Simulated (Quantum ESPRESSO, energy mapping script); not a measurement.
# MnPt: exchange couplings from total energies (strain in the xy plane -1 %), part 2 of 2

How strongly do the moments of MnPt couple under PBE, QE, GBRV? The plan is to run several orders and fit a Heisenberg model.

PBE; plane waves, collinear spin, no spin–orbit coupling.

So far. Step 6 (Parallel start in cell C (4 atoms)): The run ends ferromagnetic. For each magnetic atom its energy differs from the parallel run of the first cell by 3.79 meV, an error that one common reference would have brought in. Step 7 (Run 6 (compensated +−; cell C, 4 atoms)): The run ends antiferromagnetic, 374.69 meV a magnetic atom below the parallel order of its cell (energies taken at zero occupation width, not the printed F).

## Step 8: Order 7: parallel, cell D of 4 atoms

Level of this step: PBE, GBRV potentials (Quantum ESPRESSO).

The parallel order again, as the reference for this cell.

This run holds the same structure in another cell (a 3.660 → 3.962 Å, c 3.962 → 4.609 Å, α 90.0 → 115.5°, β 90.0 → 115.5°).

Input file pw.in:

```
&control
  calculation = 'scf'
  prefix = 'pw'
  outdir = './tmp/'
  pseudo_dir = './pseudo/'
  verbosity = 'low'
/
&system
  ibrav = 0
  nat = 4
  ntyp = 2
  ecutwfc = 45
  ecutrho = 360
  nbnd = 52
  occupations = 'smearing'
  smearing = 'fd'
  degauss = 0.00734986
  nspin = 2
  starting_magnetization(1) = 0.2333
/
&electrons
  conv_thr = 1.0e-08
  electron_maxstep = 120
  mixing_beta = 0.3
  mixing_mode = 'plain'
/
ATOMIC_SPECIES
  Mn 54.9380 Mn.upf
  Pt 195.0840 Pt.upf
CELL_PARAMETERS angstrom
  2.80170000 2.80170000 0.00000000
  2.80170000 -2.80170000 0.00000000
  -2.80170000 0.00000000 -3.66000000
ATOMIC_POSITIONS crystal
  Mn 0.00000000 0.00000000 0.00000000
  Mn 0.50000000 0.50000000 0.00000000
  Pt 0.25000000 0.75000000 0.50000000
  Pt 0.75000000 0.25000000 0.50000000
K_POINTS automatic
  9 9 9 0 0 0
```

Launch:

```sh
$ OMP_NUM_THREADS=1 mpirun -n 8 pw.x -nk 8 -in pw.in > pw.out
```

The log of the run:

```text
[banner, memory and clock lines left out]
Program PWSCF v.7.5 starts
[...]
unit-cell volume          =     387.7492 (a.u.)^3
     number of atoms/cell      =            4
[...]
number of electrons       =        62.00
     number of Kohn-Sham states=           52
     kinetic-energy cutoff     =      45.0000  Ry
     charge density cutoff     =     360.0000  Ry
[...]
internal energy E=F+TS    =    -843.89666659 Ry
     The total energy is F=E-TS. E is the sum of the following terms:
     one-electron contribution =    -231.98965066 Ry
     hartree contribution      =     159.92167335 Ry
     xc contribution           =    -167.30921910 Ry
     ewald contribution        =    -604.51947018 Ry
     total magnetization       =     8.15 Bohr mag/cell
     absolute magnetization    =     8.37 Bohr mag/cell
     convergence has been achieved in  15 iterations
[key lines of the parts left out:]
!    total energy              =    -843.90364514 Ry
the Fermi energy is    19.4394 ev
```

The job ended after 50 s (8 MPI ranks of Arm Neoverse V1, shared host; peak memory 0.98 GiB; 6.7 min of CPU time).

The run ends ferromagnetic. For each magnetic atom its energy differs from the parallel run of the first cell by -1.12 meV, an error that one common reference would have brought in.

## Step 9: Order 8: compensated +−, cell D of 4 atoms

This order reverses 4 of the 4 neighbours at 2.80 Å, 2 of the 2 neighbours at 3.66 Å and 0 of the 4 neighbours at 3.96 Å, counted for an average magnetic atom.

Changes to pw.in since step 8:

```diff
@@ -10,6 +10,6 @@
   nat = 4
-  ntyp = 2
+  ntyp = 3
   ecutwfc = 45
   ecutrho = 360
-  nbnd = 52
+  nbnd = 49
   occupations = 'smearing'
@@ -19,2 +19,3 @@
   starting_magnetization(1) = 0.2333
+  starting_magnetization(2) = -0.2333
 /
@@ -27,3 +28,4 @@
 ATOMIC_SPECIES
-  Mn 54.9380 Mn.upf
+  Mn1 54.9380 Mn.upf
+  Mn2 54.9380 Mn.upf
   Pt 195.0840 Pt.upf
@@ -34,4 +36,4 @@
 ATOMIC_POSITIONS crystal
-  Mn 0.00000000 0.00000000 0.00000000
-  Mn 0.50000000 0.50000000 0.00000000
+  Mn1 0.00000000 0.00000000 0.00000000
+  Mn2 0.50000000 0.50000000 0.00000000
   Pt 0.25000000 0.75000000 0.50000000
```

The log of the run:

```text
[banner, memory and clock lines left out]
Program PWSCF v.7.5 starts
[...]
unit-cell volume          =     387.7492 (a.u.)^3
     number of atoms/cell      =            4
[...]
number of electrons       =        62.00
     number of Kohn-Sham states=           49
     kinetic-energy cutoff     =      45.0000  Ry
     charge density cutoff     =     360.0000  Ry
[...]
internal energy E=F+TS    =    -843.94037652 Ry
     The total energy is F=E-TS. E is the sum of the following terms:
     one-electron contribution =    -231.85193598 Ry
     hartree contribution      =     159.67088954 Ry
     xc contribution           =    -167.23985990 Ry
     ewald contribution        =    -604.51947018 Ry
     total magnetization       =    -0.00 Bohr mag/cell
     absolute magnetization    =     7.64 Bohr mag/cell
     convergence has been achieved in  13 iterations
[key lines of the parts left out:]
!    total energy              =    -843.94481714 Ry
the Fermi energy is    19.3623 ev
```

Elapsed: 42 s, on 8 MPI ranks; peak memory 0.99 GiB; 5.5 min of CPU time.

The run ends antiferromagnetic, 288.72 meV a magnetic atom below the parallel order of its cell (energies taken at zero occupation width, not the printed F).

## Step 10: Order 9: parallel, cell E of 4 atoms

A new cell needs its own zero of energy.

This run holds the same structure in another cell (a 3.962 → 2.802 Å, b 3.962 → 3.660 Å, c 4.609 → 5.603 Å, α 115.5 → 90.0°, β 115.5 → 90.0°).

Input file pw.in:

```
&control
  calculation = 'scf'
  prefix = 'pw'
  outdir = './tmp/'
  pseudo_dir = './pseudo/'
  verbosity = 'low'
/
&system
  ibrav = 0
  nat = 4
  ntyp = 2
  ecutwfc = 45
  ecutrho = 360
  nbnd = 52
  occupations = 'smearing'
  smearing = 'fd'
  degauss = 0.00734986
  nspin = 2
  starting_magnetization(1) = 0.2333
/
&electrons
  conv_thr = 1.0e-08
  electron_maxstep = 120
  mixing_beta = 0.3
  mixing_mode = 'plain'
/
ATOMIC_SPECIES
  Mn 54.9380 Mn.upf
  Pt 195.0840 Pt.upf
CELL_PARAMETERS angstrom
  -2.80170000 0.00000000 0.00000000
  0.00000000 0.00000000 -3.66000000
  0.00000000 -5.60340000 0.00000000
ATOMIC_POSITIONS crystal
  Mn 0.00000000 0.00000000 0.50000000
  Mn 0.00000000 0.00000000 0.00000000
  Pt 0.50000000 0.50000000 0.25000000
  Pt 0.50000000 0.50000000 0.75000000
K_POINTS automatic
  12 9 6 0 0 0
```

The log of the run:

```text
[banner, memory and clock lines left out]
Program PWSCF v.7.5 starts
[...]
unit-cell volume          =     387.7492 (a.u.)^3
     number of atoms/cell      =            4
[...]
number of electrons       =        62.00
     number of Kohn-Sham states=           52
     kinetic-energy cutoff     =      45.0000  Ry
     charge density cutoff     =     360.0000  Ry
[...]
internal energy E=F+TS    =    -843.89602363 Ry
     The total energy is F=E-TS. E is the sum of the following terms:
     one-electron contribution =    -231.99249515 Ry
     hartree contribution      =     159.93231399 Ry
     xc contribution           =    -167.31637229 Ry
     ewald contribution        =    -604.51947018 Ry
     total magnetization       =     8.23 Bohr mag/cell
     absolute magnetization    =     8.43 Bohr mag/cell
     convergence has been achieved in  15 iterations
[key lines of the parts left out:]
!    total energy              =    -843.90341152 Ry
the Fermi energy is    19.4308 ev
```

Elapsed: 87 s, on 8 MPI ranks; peak memory 1.1 GiB.

The run ends ferromagnetic. For each magnetic atom its energy differs from the parallel run of the first cell by 1.86 meV, an error that one common reference would have brought in.

## Step 11: Compensated +− start in cell E (4 atoms)

This order reverses 2 of the 4 neighbours at 2.80 Å, 0 of the 2 neighbours at 3.66 Å and 4 of the 4 neighbours at 3.96 Å, counted for an average magnetic atom.

Changes to pw.in since step 10:

```diff
@@ -10,6 +10,6 @@
   nat = 4
-  ntyp = 2
+  ntyp = 3
   ecutwfc = 45
   ecutrho = 360
-  nbnd = 52
+  nbnd = 49
   occupations = 'smearing'
@@ -19,2 +19,3 @@
   starting_magnetization(1) = 0.2333
+  starting_magnetization(2) = -0.2333
 /
@@ -27,3 +28,4 @@
 ATOMIC_SPECIES
-  Mn 54.9380 Mn.upf
+  Mn1 54.9380 Mn.upf
+  Mn2 54.9380 Mn.upf
   Pt 195.0840 Pt.upf
@@ -34,4 +36,4 @@
 ATOMIC_POSITIONS crystal
-  Mn 0.00000000 0.00000000 0.50000000
-  Mn 0.00000000 0.00000000 0.00000000
+  Mn1 0.00000000 0.00000000 0.50000000
+  Mn2 0.00000000 0.00000000 0.00000000
   Pt 0.50000000 0.50000000 0.25000000
```

The log of the run:

```text
[banner, memory and clock lines left out]
Program PWSCF v.7.5 starts
[...]
unit-cell volume          =     387.7492 (a.u.)^3
     number of atoms/cell      =            4
[...]
number of electrons       =        62.00
     number of Kohn-Sham states=           49
     kinetic-energy cutoff     =      45.0000  Ry
     charge density cutoff     =     360.0000  Ry
[...]
internal energy E=F+TS    =    -843.93390738 Ry
     The total energy is F=E-TS. E is the sum of the following terms:
     one-electron contribution =    -231.89609252 Ry
     hartree contribution      =     159.75142886 Ry
     xc contribution           =    -167.26977355 Ry
     ewald contribution        =    -604.51947018 Ry
     total magnetization       =    -0.00 Bohr mag/cell
     absolute magnetization    =     7.85 Bohr mag/cell
     convergence has been achieved in  13 iterations
[key lines of the parts left out:]
!    total energy              =    -843.93789248 Ry
the Fermi energy is    19.4365 ev
```

Wall time 72 s (8 MPI ranks); peak memory 1.1 GiB.

The run ends antiferromagnetic, 246.14 meV a magnetic atom below the parallel order of its cell (energies taken at zero occupation width, not the printed F).

## Step 12: From energies to couplings

Each energy difference is a sum of couplings weighted by the pairs that the order reverses. A few near shells are fitted to the differences by least squares. Energies are those extrapolated to zero occupation width, not the free energies F.

The orders that converged (zero: parallel moments in the same cell):

| order | atoms | energy (meV a magnetic atom) | moments (μB) | moments kept as typed | opposed neighbours at 2.80, 3.66, 3.96 Å |
| --- | --- | --- | --- | --- | --- |
| parallel in cell A | 4 | 0.00 | 3.67 | yes | 0, 0, 0 |
| compensated +− in cell A | 4 | -58.90 | 3.63 | yes | 2, 2, 4 |
| parallel in cell B | 4 | 0.00 | 3.68 | yes | 0, 0, 0 |
| compensated +− in cell B | 4 | -71.89 | 3.68 | yes | 0, 2, 0 |
| parallel in cell C | 4 | 0.00 | 3.66 | yes | 0, 0, 0 |
| compensated +− in cell C | 4 | -374.69 | 3.66 | yes | 4, 0, 0 |
| parallel in cell D | 4 | 0.00 | 3.66 | yes | 0, 0, 0 |
| compensated +− in cell D | 4 | -288.72 | 3.59 | yes | 4, 2, 0 |
| parallel in cell E | 4 | 0.00 | 3.67 | yes | 0, 0, 0 |
| compensated +− in cell E | 4 | -246.14 | 3.65 | yes | 2, 0, 4 |

Couplings from the energies, with E = −Σ J e·e over ordered pairs:

| pair | distance (Å) | neighbours | J (meV) |
| --- | --- | --- | --- |
| Mn–Mn | 2.80 | 4 | -39.0 |
| Mn–Mn | 3.66 | 2 | 14.0 |
| Mn–Mn | 3.96 | 4 | 2.89 |
| Mn–Mn | 4.61 | 8 | -5.96 |

These orders cannot tell some unfitted shells from fitted ones: the value at 2.80 Å holds J(2.80) + 2 J(6.26), the value at 3.66 Å holds J(3.66) + 4 J(6.69) and the value at 4.61 Å holds J(4.61) + 2 J(7.26); other unfitted shells add to the values wholly or in part.

Adding the shell at 5.39 Å gives -37, 24, 3.9, -4.9 and -5.6 meV, an exact solve that tests nothing.

Limits of this fit: it misses the energies by up to 66 meV, so no temperature is drawn.

## Step 13: Beside the first set of runs

The first set of orders, under PBE, QE, GBRV, strain in the xy plane +0 %, took 84 min of CPU time summed over its finished orders (seed run apart), these 81 min.

| quantity | this set | first set |
| --- | --- | --- |
| J at 2.80 Å (2.83 Å in the first set), meV | -39.0 | -36.3 |
| J at 3.66 Å, meV | 14.0 | 14.4 |
| J at 3.96 Å (4.00 Å in the first set), meV | 2.89 | 3.15 |
| J at 4.61 Å (4.63 Å in the first set), meV | -5.96 | -5.52 |

The coupling that led in the first set goes from -36.3 to -39.0 meV.

## Step 14: Results

| Quantity | Value |
| --- | --- |
| lowest order tried | compensated +− in cell C |
| largest fitted value (a combination of shells), Mn–Mn at 2.80 Å | -39.0 meV |

In words: Of the orders tried, MnPt (strain in the xy plane -1 %) prefers the order “compensated +− in cell C” under PBE, QE, GBRV, with 4 of 4 neighbours at 2.80 Å, 0 of 2 neighbours at 3.66 Å and 0 of 4 neighbours at 3.96 Å opposed. The largest fitted value is -39 meV, at 2.80 Å. It is a combination of shells that these orders cannot split, so neither its size nor its sign can be laid on that pair alone. The orders also reverse pairs at 5.39 Å, which are not fitted, so the fitted values hold their part too. No fitted order reverses the pairs at 5.60 Å, so their coupling is unknown and is set to zero in the model. With 5 differences for 4 couplings the fit misses by 66 meV at most, which is not small: farther shells, terms beyond the Heisenberg form or the mesh can cause that. In the fitted orders moments change by up to 1.7 % against the parallel run of the same cell, so their size stays put. Every order is gapless on its mesh at this level. In a metal exchange reaches farther, and a short model of fixed moments is less apt.

[Logs and program files are shortened in this print: banners, set-up blocks, solver, clock and traceback lines can be left out without a mark of their own.]

[Logs are printed without paths, hosts, clocks, repeated set-up lines and the standing remarks that a program may print on its own settings, such as how far it seeks lower states.]

[Hosts, paths, dates, database ids (printed as entryN), source tags and the programs' standing remarks are cut or masked in the printed files.]

[Where a cell is said to come from a database of computed structures, the database is the Materials Project.]
